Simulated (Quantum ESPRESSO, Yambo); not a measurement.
CdTe (F-43m), treated twice.

The database entry behind the starting cell differs from later determinations by our own check (an axis about 1.1 % short against later determinations), so it need not match the best structure at ambient conditions.

The structure is cubic, space group F-43m (No. 216). Conventional cell: a = 6.410 Å, b = 6.410 Å, c = 6.410 Å, α = 90.00°, β = 90.00°, γ = 90.00°. Cd has 4 Te at 2.78 Å nearest. Nearest to Te lie 4 Cd at 2.78 Å. Farther neighbours and most contacts between anions are not listed.

```xyz
2
Lattice="0.0000 3.2050 3.2050 3.2050 0.0000 3.2050 3.2050 3.2050 0.0000" Properties=species:S:1:pos:R:3 pbc="T T T"
Cd    0.0000    0.0000    0.0000
Te    1.6025    1.6025    1.6025
```

The cell and positions come from the Crystallography Open Database and are kept as given unless a step says otherwise. Spin-orbit coupling is left out unless a run names it.

The first (Yambo, G0W0 on PBE, norm-conserving files, 4×4×4 mesh, 119 bands, screening to 149.7 eV, Godby-Needs plasmon pole) moved the gap on the mesh from 0.87 eV to 1.65 eV.

**Question.** What gap does the second give (Yambo, evGW0 on PBE, norm-conserving files, 4×4×4 mesh, 119 bands, screening to 149.7 eV, Godby-Needs plasmon pole, carried to self-consistency)?

1.74 eV, that is +0.09 eV from the first. Updating the levels in G widens the gap a little.

The 4×4×4 mesh is coarse for this cell, which bears on the long-range parts of exchange and screening.

The many-body steps are scalar-relativistic: spin-orbit coupling is not in them.

Wall times in the study that this comes from, which may hold more runs than are used here (PBE, CdTe, 2 atoms, cutoff 94 Ry), all on 4 MPI ranks of Arm Neoverse V1, shared host:

| program | run | k-mesh | bands | wall time |
| --- | --- | --- | --- | --- |
| Quantum ESPRESSO's pw.x | SCF | 6×6×6 | – | 18 s |
| Quantum ESPRESSO's pw.x | states at fixed density | 4×4×4 | 119 | 22 s |

Each time is that of one step. Some steps read the files of earlier runs, which need not all be listed here.

[Paths, hosts, dates, memory and timing lines, banners, echoed tables and standing remarks are left out of the program output.]

[Logs are printed without paths, hosts, clocks, repeated set-up lines and the standing remarks that a program may print on its own settings, such as how far it seeks lower states.]

[Runs of the session that timed out or met a known fault of the program may be left out.]

[Hosts, paths, dates, database ids (printed as entryN), source tags and the programs' standing remarks are cut or masked in the printed files.]

[This study's Quantum ESPRESSO runs used version 7.5.]
